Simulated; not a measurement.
# ZnS (F-43m) under biaxial strain in the (001) plane, part 2 of 3

Aim: how do the optical modes of ZnS (F-43m) shift and split under this strain?

DFT PBE, scalar-relativistic, plane waves, PAW; PAW set soft_1.

So far. Step 3 (Tight relaxation): The forces vanish by symmetry and the pressure is 0.000 GPa, within the tolerances set. The cell now holds 20.16 Å³/atom.

The database entry behind the starting cell differs from later determinations by our own check (about 0.1 % short), so it need not match the best structure at ambient conditions.

### 4. Modes at rest

The modes at rest are the reference of the series, and the response to a field gives the dielectric tensor and the Born charges.

input.yaml reads:

```yaml
crystal:
  lattice:
    - [0.0, 2.7218308585, 2.7218308585]
    - [2.7218308585, 0.0, 2.7218308585]
    - [2.7218308585, 2.7218308585, 0.0]
  atoms:
    - { symbol: S, position: [0.0, 0.0, 0.0] }
    - { symbol: Zn, position: [0.75, 0.75, 0.75] }
kpoints:
  mp_grid: { grid: [12, 12, 12] }
hamiltonian:
  xc: pbe
  pseudopotentials: { kind: paw, paw: { folder: soft_1 } }
scf:
  occupations: { method: fixed }
output:
  eigenvalues: true
phonons:
  method: dfpt
  dielectric: true
  rigid_motions: translations
```

Command:

```sh
$ dft run input.yaml --threads 4 --pin off --max-ram 10240MiB --backend cpu --events-out ev --progress --plain --runs-dir out
```

Numbers of over 12 decimals in the logs are rounded to 6 here.

Output:

```text
[...]
Crystal: 2 atoms, lattice volume = 40.329 Å³
Basis set: ecut = 420 eV, 749 PW (Γ), exchange–correlation on 54×54×54 points (8 copies of the dense FFT grid, shifted against one another)
Bands: 13, of which v1, the nominal top of the filled ones, is band 9 counted from 1 (8 counted from 0)
Symmetry: 24 space group operations
k-points: 280 of 1728 (irreducible under 4 space group operations, time reversal used)
[...]
SCF iter   1: F=—  HF=-4222.829568 eV  |F-HF|=—  |Δ(HF+E_count)|=         —  Δρ=4.12e-2  dr2=4.13e-1  ethr=3.10e-3  ⟨swp⟩=5.1  Hψ=21702  notcnv=0  defer=533
[...]
SCF iter   9: F=-4222.736156 eV  HF=-4222.736156 eV  |F-HF|=4.18e-11  |Δ(HF+E_count)|=  1.24e-10  Δρ=3.08e-7  dr2=1.64e-11  ethr=1.00e-12  ⟨swp⟩=9.1  Hψ=27392  notcnv=0
SCF 1 converged in 9 iterations: F = -4222.736156 eV  dr2 = 1.64e-11
[...]
NSCF: frozen V_eff on 1 k-points
DFPT response loops at Γ: preconditioner auto → none (the input reference at scf.mixing.eps_inf says where Resta's filter doesn't serve); β = 0.50; Broyden in place of MSR1
── the response to a field inside a basis, on 12×12×12 k-points: an SCF that follows is theirs, and a resumed run solves both again ──
Bands: 10, of which v1, the nominal top of the filled ones, is band 9 counted from 1 (8 counted from 0)
k-points: 182 of 1728 (irreducible under 6 space group operations, time reversal used)
[...]
Eigensolver: Dense (182 Hₖ)
SCF iter   1: F=—  HF=-4222.736507 eV  |F-HF|=—  |Δ(HF+E_count)|=         —  Δρ=3.53e-4  dr2=1.83e-5  ethr=1.00e-1
[...]
SCF iter   4: F=-4222.736502 eV  HF=-4222.736502 eV  |F-HF|=1.80e-8  |Δ(HF+E_count)|=   1.57e-5  Δρ=1.67e-5  dr2=5.74e-8  ethr=1.02e-7
SCF 1 converged in 4 iterations: F = -4222.736502 eV  dr2 = 5.74e-8
[...]
SCF converged after 9 iterations
Free energy (F): -4222.736156 eV
[...]
Internal energy: -4222.736156 eV  (E = F + TS)
E sigma→0 (E₀):  -4222.736156 eV
Fermi energy:    5.489457 eV
[...]
--- Band table (eV; the first three rows and the last of 280) ---
  k-point 0: bands = [... 5 lower, -0.2908, 5.4895, 5.4895, 5.4895, 7.5005, 11.8735, 11.8735, 11.8735]
  k-point 1: bands = [... 5 lower, -0.2918, 4.9065, 5.4234, 5.4234, 7.9693, 11.7937, 11.9908, 11.9908]
  k-point 2: bands = [... 5 lower, -0.2926, 3.8315, 5.2528, 5.2528, 8.6176, 11.8292, 12.2621, 12.2621]
  k-point 279: bands = [... 5 lower, 0.0878, 1.0030, 2.8453, 2.8605, 11.1864, 11.4080, 13.2933, 13.6945]
--- Phonons (Γ-DFPT): 2 representative perturbations + reference, on 280 of 1728 k-points (Σ response iterations 6) ---
  k mesh reduced under 4 symmetry operations, with k and −k counted as one. Each operation leaves every solved perturbation unchanged. A smaller set is not considered because the run solves the response to a homogeneous field
  ASR residual: 2.477e-4 → 0.000e0 eV/Å²; symmetrization residual: 5.271e-6 eV/Å²
  ASR residual per site (eV/Å²): 4.04e-5 2.48e-4
  Γ frequencies (cm⁻¹): 0.00 0.00 0.00 260.14 260.14 260.14
  ε∞ (high-frequency dielectric tensor):
        5.935830    -0.000000     0.000000
       -0.000000     5.935830     0.000000
        0.000000     0.000000     5.935830
  ε⁰ (static dielectric tensor: ions relaxed, cell fixed):
        9.347280    -0.000000     0.000000
       -0.000000     9.347280    -0.000000
        0.000000    -0.000000     9.347280
  ε⁰ − ε∞ (ionic part):
        3.411450    -0.000000     0.000000
       -0.000000     3.411450    -0.000000
        0.000000    -0.000000     3.411450
  softest optical mode at Γ: 260.14 cm⁻¹; the repairs (sum rule, projections) moved no ω² at Γ by more than (1.14 cm⁻¹)²
  Born effective charges Z* (e; rows j = field, columns β = displacement):
    site 0:
        -2.01751    0.00000    0.00000
         0.00000   -2.01751   -0.00000
        -0.00000   -0.00000   -2.01751
    site 1:
         2.01751   -0.00000   -0.00000
        -0.00000    2.01751    0.00000
         0.00000    0.00000    2.01751
  Z* charge neutrality: 4.024e-4 e pre-enforcement
  solved inside a basis spanned on kpoints, on 12×12×12 k-points, its susceptibility summed on 16×16×16: ε∞ is read to err by 1.5e-2, Z* by 1.3e-2 e (field_mesh: kpoints solves on kpoints); Z* is corrected for what the basis lacks
  optical modes at Γ without the LO–TO term, one row a degenerate level:
      ω (cm⁻¹)  modes    IR ((D/Å)²/amu)
        260.14      3            13.0961
  optical modes at Γ + LO–TO along q̂ = [1.0000, 0.0000, 0.0000]:
      ω (cm⁻¹)  modes    IR ((D/Å)²/amu)
        260.14      2             8.7307
        326.45      1             4.3654
  optical modes at Γ + LO–TO along q̂ = [0.0000, 1.0000, 0.0000]:
      ω (cm⁻¹)  modes    IR ((D/Å)²/amu)
        260.14      2             8.7307
        326.45      1             4.3654
  optical modes at Γ + LO–TO along q̂ = [0.0000, 0.0000, 1.0000]:
      ω (cm⁻¹)  modes    IR ((D/Å)²/amu)
        260.14      2             8.7307
        326.45      1             4.3654
```

Wall time 35 s (4 threads of Arm Neoverse V1, shared host); peak memory 0.81 GiB.

In the SCF lines HF is the Harris–Foulkes energy and dr2 the Hartree energy of the density residual, in eV; the loop may stop once dr2 is under the threshold and the program's other checks hold. Hψ counts applications of the Hamiltonian.

Numbers from this step:

- sum-rule residual before enforcement: 2.48e-4 eV/Å²
- miss of the charge sum rule: 4.02e-4 e
- estimated error of the dielectric tensor: 0.01519
- estimated error of the Born charges: 0.01263 e
- point group: -43m
- highest optical mode at the zone centre (no LO-TO term): 260.1 cm⁻¹
- lowest optical zone-centre mode: 260.1 cm⁻¹
- mean high-frequency dielectric constant: 5.936
- largest Born charge (third of the trace): -2.018 e
- mean static dielectric constant: 9.347
- top of the zone-centre spectrum with the field: 326.4 cm⁻¹

Without the LO-TO term. Patterns of degenerate modes are one choice out of their space. Modes at Γ, with each element's share of the kinetic energy:

| mode | frequency (cm⁻¹) | symmetry | S % | Zn % |
| --- | --- | --- | --- | --- |
| 1 | 0.0 | acoustic | 33 | 67 |
| 2 | 0.0 | acoustic | 33 | 67 |
| 3 | 0.0 | acoustic | 33 | 67 |
| 4 | 260.1 | T2 | 67 | 33 |
| 5 | 260.1 | T2 | 67 | 33 |
| 6 | 260.1 | T2 | 67 | 33 |

Displacements in mode 5 (260.1 cm⁻¹), the largest set to 1:
```
S1   0.00  1.00  0.00
Zn2  0.00 -0.49  0.00
```

Optical modes at the zone centre, without and with the macroscopic field of the longitudinal modes; each column is sorted by frequency, so a row need not hold one and the same mode. Modes with and without the field, by row:

| rank among optical modes | no field (cm⁻¹) | q along (1, 0, 0) (cm⁻¹) |
| --- | --- | --- |
| 1 | 260.1 | 260.1 |
| 2 | 260.1 | 260.1 |
| 3 | 260.1 | 326.4 |

Born charge (rows field, columns displacement) (e), principal values of the symmetric part by kind of site:

| atom | atoms with these values | low | middle | high | mean |
| --- | --- | --- | --- | --- | --- |
| S1 | 1 | -2.02 | -2.02 | -2.02 | -2.02 |
| Zn2 | 1 | 2.02 | 2.02 | 2.02 | 2.02 |

In full for S1:

```
-2.02  0.00  0.00
 0.00 -2.02  0.00
 0.00  0.00 -2.02
```

High-frequency dielectric tensor:

```
5.94 0.00 0.00
0.00 5.94 0.00
0.00 0.00 5.94
```

Static dielectric tensor (ions relaxed, fixed cell):

```
9.35 0.00 0.00
0.00 9.35 0.00
0.00 0.00 9.35
```

Transverse modes. Lines of the infrared spectrum (strongest = 100):

| position (cm⁻¹) | label | relative intensity |
| --- | --- | --- |
| 260 | T2 | 100 |

Before it was imposed, the acoustic sum rule was missed by 2.5e-4 eV/Å² and the charge sum rule by 4.0e-4 e. Small misses are needed for a sound result but don't prove that mesh and cutoff are converged. The lowest optical mode is real, 260 cm⁻¹.

### 5. Relaxation of a member: biaxial strain of +4 % in the (001) plane

The cell takes a biaxial strain of +4 % in the (001) plane. The strained lengths are held, while the rest of the cell and the atoms relax.

input.yaml, the sections that differ from step 4:

```yaml
crystal:
  lattice:
    - [0.0, 2.8307040929, 2.6255802942]
    - [2.8307040929, 0.0, 2.6255802942]
    - [2.8307040929, 2.8307040929, 0.0]
  atoms:
    - { symbol: S, position: [0.0, 0.0, 0.0] }
    - { symbol: Zn, position: [0.75, 0.75, 0.75] }
  conventional_axes: [[-1, 1, 1], [1, -1, 1], [1, 1, -1]]
output:
  forces: true
  stress: true
  eigenvalues: true
relax:
  adjacent_minimum: "off"
  f_tol: 0.001
  max_steps: 60
  cell: { stress_tol: 0.01, fix: [a, b, gamma] }
# kpoints, hamiltonian, scf: as in step 4
# phonons: removed
```

Output:

```text
[...]
Crystal: 2 atoms, lattice volume = 42.077 Å³
Basis set: ecut = 420 eV, 821 PW (Γ), exchange–correlation on 54×54×54 points (8 copies of the dense FFT grid, shifted against one another)
Bands: 13, of which v1, the nominal top of the filled ones, is band 9 counted from 1 (8 counted from 0)
Symmetry: 8 space group operations
[...]
k-points: 163 of 1728 (time reversal used)
[...]
k-point 162: bands = [... 5 lower, -0.3146, 1.1112, 2.8103, 2.8103, 8.4087, 8.6291, 16.3053, 16.5960]
--- Relaxed structure (3 steps of the walk, 3 accepted, 1 SCFs on fresh bases) ---
[...]
cell:  # Å, volume = 41.5475 Å³
    - [9.169597833933078e-19, 2.8307040929, 2.592543]
    - [2.8307040929, 0, 2.592543]
    - [2.8307040929, 2.8307040929, 9.885973845896043e-19]
  atoms:
    - { symbol: S, position: [0, 0, 0] }
    - { symbol: Zn, position: [0.750000, 0.750000, 0.750000] }
[key lines of the parts left out:]
SCF converged after 7 iterations
Free energy (F): -4222.703340 eV
Fermi energy:    5.276792 eV
P = ⅓ Tr σ = -2.1016 GPa (-21.016 kbar)
```

Elapsed: 11 s, on 4 threads; peak memory 0.43 GiB; 44 s of CPU time.

The steps of the relaxation:

| step | energy less that of the first step (eV) | largest force component (eV/Å) | pressure (GPa) | volume (Å³) |
| --- | --- | --- | --- | --- |
| 1 | 0.0000 | 0.0000 | -2.80 | 42.08 |
| 2 | -0.0014 | 0.0000 | -2.42 | 41.79 |
| 3 | -0.0018 | 0.0000 | -2.10 | 41.55 |
| 4* | -0.0015 | 0.0000 | -2.10 | 41.55 |

Relaxation steps marked * repeat the geometry before them on a plane-wave basis chosen anew for their cell, so energy and pressure can jump there.

The run keeps the 8 symmetry operations that it works with, so distortions that break them were not tested.

| conventional cell, symmetrised | before | after | change |
| --- | --- | --- | --- |
| a (Å) | 4.003 | 4.003 | +0.0 % |
| b (Å) | 4.003 | 4.003 | +0.0 % |
| c (Å) | 5.251 | 5.185 | -1.3 % |
| volume (Å³/atom) | 21.04 | 20.77 | -1.3 % |

The relaxed structure:

```cif
data_structure
_symmetry_space_group_name_H-M 'P 1'
_symmetry_Int_Tables_number 1
_cell_length_a 3.8385
_cell_length_b 3.8385
_cell_length_c 4.0032
_cell_angle_alpha 58.570
_cell_angle_beta 58.570
_cell_angle_gamma 62.860
_cell_volume 41.55
loop_
_atom_site_label
_atom_site_type_symbol
_atom_site_fract_x
_atom_site_fract_y
_atom_site_fract_z
_atom_site_occupancy
S1 S 0.00000 0.00000 0.00000 1
Zn2 Zn 0.75000 0.75000 0.75000 1
```

This step gave:

```yaml
pressure: -2.102 GPa
gap_on_the_k_mesh: 1.696 eV
volume_per_atom: 20.77 Å³
```

The forces vanish by symmetry.

The cell shrank by 1.3 % in volume.

### 6. Zone-centre modes of the member: biaxial strain of +4 % in the (001) plane

The zone-centre modes follow for biaxial strain of +4 % in the (001) plane, with the response to a field.

input.yaml, the sections that differ from step 5:

```yaml
crystal:
  lattice:
    - [0.0, 2.8307040929, 2.5925433363]
    - [2.8307040929, 0.0, 2.5925433363]
    - [2.8307040929, 2.8307040929, 0.0]
  atoms:
    - { symbol: S, position: [0.0, 0.0, 0.0] }
    - { symbol: Zn, position: [0.75, 0.75, 0.75] }
output:
  eigenvalues: true
phonons:
  method: dfpt
  dielectric: true
  rigid_motions: translations
# kpoints, hamiltonian, scf: as in step 5
# relax: removed
```

Output:

```text
[...]
Crystal: 2 atoms, lattice volume = 41.548 Å³
Basis set: ecut = 420 eV, 821 PW (Γ), exchange–correlation on 54×54×54 points (8 copies of the dense FFT grid, shifted against one another)
Bands: 13, of which v1, the nominal top of the filled ones, is band 9 counted from 1 (8 counted from 0)
Symmetry: 8 space group operations
k-points: 868 of 1728 (irreducible under 1 space group operation, time reversal used)
[...]
SCF iter   1: F=—  HF=-4222.797529 eV  |F-HF|=—  |Δ(HF+E_count)|=         —  Δρ=4.12e-2  dr2=4.17e-1  ethr=3.10e-3  ⟨swp⟩=5.1  Hψ=67063  notcnv=0  defer=1704
[...]
SCF iter   9: F=-4222.703340 eV  HF=-4222.703340 eV  |F-HF|=4.91e-11  |Δ(HF+E_count)|=  1.21e-10  Δρ=3.17e-7  dr2=1.79e-11  ethr=1.00e-12  ⟨swp⟩=9.1  Hψ=84902  notcnv=0
SCF 1 converged in 9 iterations: F = -4222.703340 eV  dr2 = 1.79e-11
[...]
Bands: 10, of which v1, the nominal top of the filled ones, is band 9 counted from 1 (8 counted from 0)
k-points: 468 of 1728 (irreducible under 2 space group operations, time reversal used)
[...]
Eigensolver: Dense (468 Hₖ)
SCF iter   1: F=—  HF=-4222.703748 eV  |F-HF|=—  |Δ(HF+E_count)|=         —  Δρ=3.47e-4  dr2=1.83e-5  ethr=1.00e-1
[...]
SCF iter   4: F=-4222.703743 eV  HF=-4222.703743 eV  |F-HF|=2.09e-8  |Δ(HF+E_count)|=   1.52e-5  Δρ=1.64e-5  dr2=5.94e-8  ethr=1.01e-7
SCF 1 converged in 4 iterations: F = -4222.703743 eV  dr2 = 5.94e-8
[...]
SCF converged after 9 iterations
Free energy (F): -4222.703340 eV
[...]
Internal energy: -4222.703340 eV  (E = F + TS)
E sigma→0 (E₀):  -4222.703340 eV
Fermi energy:    5.276790 eV
[...]
--- Band table (eV; the first three rows and the last of 868) ---
  k-point 0: bands = [... 5 lower, -0.5864, 5.0263, 5.0263, 5.2768, 6.9727, 11.5644, 11.5733, 11.5733]
  k-point 1: bands = [... 5 lower, -0.5880, 4.5149, 4.9547, 5.1577, 7.4509, 11.4249, 11.6712, 11.7294]
  k-point 2: bands = [... 5 lower, -0.5913, 3.4822, 4.7695, 5.0120, 8.1117, 11.3543, 11.8675, 12.0810]
  k-point 867: bands = [... 5 lower, -0.4140, 0.1907, 4.1173, 4.5344, 8.2283, 11.7095, 12.5161, 13.8122]
[...]
k mesh reduced under 1 symmetry operation, with k and −k counted as one. Each operation leaves every solved perturbation unchanged. A smaller set is not considered because the run solves the response to a homogeneous field
  ASR residual: 2.545e-4 → 0.000e0 eV/Å²; symmetrization residual: 8.509e-6 eV/Å²
  ASR residual per site (eV/Å²): 3.95e-5 2.54e-4
  Γ frequencies (cm⁻¹): 0.00 0.00 0.00 240.25 245.15 245.15
  ε∞ (high-frequency dielectric tensor):
        6.135478    -0.000000     0.000000
       -0.000000     6.135478     0.000000
        0.000000     0.000000     5.805192
  ε⁰ (static dielectric tensor: ions relaxed, cell fixed):
       10.373006     0.000000    -0.000000
        0.000000    10.373006     0.000000
       -0.000000     0.000000     9.296202
  ε⁰ − ε∞ (ionic part):
        4.237528     0.000000    -0.000000
        0.000000     4.237528     0.000000
       -0.000000     0.000000     3.491009
[...]
Born effective charges Z* (e; rows j = field, columns β = displacement):
    site 0:
        -2.15073    0.00000    0.00000
        -0.00000   -2.15073   -0.00000
         0.00000   -0.00000   -1.91308
    site 1:
         2.15073    0.00000   -0.00000
         0.00000    2.15073    0.00000
        -0.00000    0.00000    1.91308
  Z* charge neutrality: 5.721e-4 e pre-enforcement
[...]
optical modes at Γ without the LO–TO term, one row a degenerate level:
      ω (cm⁻¹)  modes    IR ((D/Å)²/amu)
        240.25      1             3.9252
        245.15      2             9.9219
  optical modes at Γ + LO–TO along q̂ = [1.0000, 0.0000, 0.0000]:
      ω (cm⁻¹)  modes    IR ((D/Å)²/amu)
        240.25      1             3.9252
        245.15      1             4.9609
        318.76      1             4.9609
  optical modes at Γ + LO–TO along q̂ = [0.0000, 1.0000, 0.0000]:
      ω (cm⁻¹)  modes    IR ((D/Å)²/amu)
        240.25      1             3.9252
        245.15      1             4.9609
        318.76      1             4.9609
  optical modes at Γ + LO–TO along q̂ = [0.0000, 0.0000, 1.0000]:
      ω (cm⁻¹)  modes    IR ((D/Å)²/amu)
        245.15      2             9.9219
        304.02      1             3.9252
```

It took 2.2 min on 4 threads; peak memory 1.9 GiB; 8.3 min of CPU time.

Numbers from this step:

```
sum-rule residual before enforcement                    : 2.54e-4 eV/Å²
miss of the charge sum rule                             : 5.72e-4 e
estimated error of the dielectric tensor                : 0.01591
estimated error of the Born charges                     : 0.01281 e
point group                                             : -42m
highest optical mode at the zone centre (no LO-TO term) : 245.2 cm⁻¹
lowest optical zone-centre mode                         : 240.2 cm⁻¹
mean high-frequency dielectric constant                 : 6.025
largest Born charge (third of the trace)                : -2.071 e
mean static dielectric constant                         : 10.01
top of the zone-centre spectrum with the field          : 318.8 cm⁻¹
```

Without the LO-TO term. Patterns of degenerate modes are one choice out of their space. The modes at Γ (shares of kinetic energy by element, %):

| mode | frequency (cm⁻¹) | symmetry | S % | Zn % |
| --- | --- | --- | --- | --- |
| 1 | 0.0 | acoustic | 33 | 67 |
| 2 | 0.0 | acoustic | 33 | 67 |
| 3 | 0.0 | acoustic | 33 | 67 |
| 4 | 240.2 | B2 | 67 | 33 |
| 5 | 245.2 | E | 67 | 33 |
| 6 | 245.2 | E | 67 | 33 |

Transverse modes. Lines of the infrared spectrum (strongest = 100):

| position (cm⁻¹) | label | relative intensity |
| --- | --- | --- |
| 240 | B2 | 40 |
| 245 | E | 100 |

Without the LO-TO term the lowest optical mode is real, 240 cm⁻¹, and the highest lies at 245.2 cm⁻¹.

### 7. A member of the series: biaxial strain of -4 % in the (001) plane

The cell takes a biaxial strain of -4 % in the (001) plane. The strained lengths are held, while the rest of the cell and the atoms relax.

input.yaml, the sections that differ from step 6:

```yaml
crystal:
  lattice:
    - [0.0, 2.6129576241, 2.8140641686]
    - [2.6129576241, 0.0, 2.8140641686]
    - [2.6129576241, 2.6129576241, 0.0]
  atoms:
    - { symbol: S, position: [0.0, 0.0, 0.0] }
    - { symbol: Zn, position: [0.75, 0.75, 0.75] }
  conventional_axes: [[-1, 1, 1], [1, -1, 1], [1, 1, -1]]
output:
  forces: true
  stress: true
  eigenvalues: true
relax:
  adjacent_minimum: "off"
  f_tol: 0.001
  max_steps: 60
  cell: { stress_tol: 0.01, fix: [a, b, gamma] }
# kpoints, hamiltonian, scf: as in step 6
# phonons: removed
```

Output:

```text
[...]
Crystal: 2 atoms, lattice volume = 38.426 Å³
Basis set: ecut = 420 eV, 773 PW (Γ), exchange–correlation on 54×54×50 points (8 copies of the dense FFT grid, shifted against one another)
Bands: 13, of which v1, the nominal top of the filled ones, is band 9 counted from 1 (8 counted from 0)
Symmetry: 8 space group operations
[...]
k-points: 163 of 1728 (time reversal used)
[...]
k-point 162: bands = [... 5 lower, 0.2175, 1.0364, 4.0183, 4.0183, 9.6761, 10.5822, 16.3652, 18.1154]
--- Relaxed structure (4 steps of the walk, 4 accepted, 1 SCFs on fresh bases) ---
[...]
cell:  # Å, volume = 38.8415 Å³
    - [0, 2.6129576241, 2.844466]
    - [2.6129576241, 0, 2.844466]
    - [2.6129576241, 2.6129576241, 0]
  atoms:
    - { symbol: S, position: [0, 0, 0] }
    - { symbol: Zn, position: [0.75, 0.75, 0.75] }
[key lines of the parts left out:]
SCF converged after 7 iterations
Free energy (F): -4222.697499 eV
Fermi energy:    6.084124 eV
P = ⅓ Tr σ = 2.6558 GPa (26.558 kbar)
```

The job ended after 13 s (4 threads; peak memory 0.42 GiB).

The steps of the relaxation:

| step | energy less that of the first step (eV) | largest force component (eV/Å) | pressure (GPa) | volume (Å³) |
| --- | --- | --- | --- | --- |
| 1 | 0.0000 | 0.0000 | 3.59 | 38.43 |
| 2 | -0.0013 | 0.0000 | 3.06 | 38.66 |
| 3 | -0.0015 | 0.0000 | 2.66 | 38.84 |
| 4 | -0.0015 | 0.0000 | 2.66 | 38.84 |
| 5* | -0.0017 | 0.0000 | 2.66 | 38.84 |

Relaxation steps marked * repeat the geometry before them on a plane-wave basis chosen anew for their cell, so energy and pressure can jump there.

The run keeps the 8 symmetry operations that it works with, so distortions that break them were not tested.

| conventional cell, symmetrised | before | after | change |
| --- | --- | --- | --- |
| a (Å) | 3.695 | 3.695 | -0.0 % |
| b (Å) | 3.695 | 3.695 | -0.0 % |
| c (Å) | 5.628 | 5.689 | +1.1 % |
| volume (Å³/atom) | 19.21 | 19.42 | +1.1 % |

The relaxed structure:

```cif
data_structure
_symmetry_space_group_name_H-M 'P 1'
_symmetry_Int_Tables_number 1
_cell_length_a 3.8625
_cell_length_b 3.8625
_cell_length_c 3.6953
_cell_angle_alpha 61.422
_cell_angle_beta 61.422
_cell_angle_gamma 57.157
_cell_volume 38.84
loop_
_atom_site_label
_atom_site_type_symbol
_atom_site_fract_x
_atom_site_fract_y
_atom_site_fract_z
_atom_site_occupancy
S1 S 0.00000 0.00000 0.00000 1
Zn2 Zn 0.75000 0.75000 0.75000 1
```

This step gave:

- pressure: 2.656 GPa
- gap on the k-mesh: 2.028 eV
- volume per atom: 19.42 Å³

The forces vanish by symmetry.

The cell grew by 1.1 % in volume.

(Part 2 of 3 ends here.)

[Logs are printed without paths, hosts, clocks, repeated set-up lines and the standing remarks that a program may print on its own settings, such as how far it seeks lower states.]

[Hosts, paths, dates, database ids (printed as entryN), source tags and the programs' standing remarks are cut or masked in the printed files.]
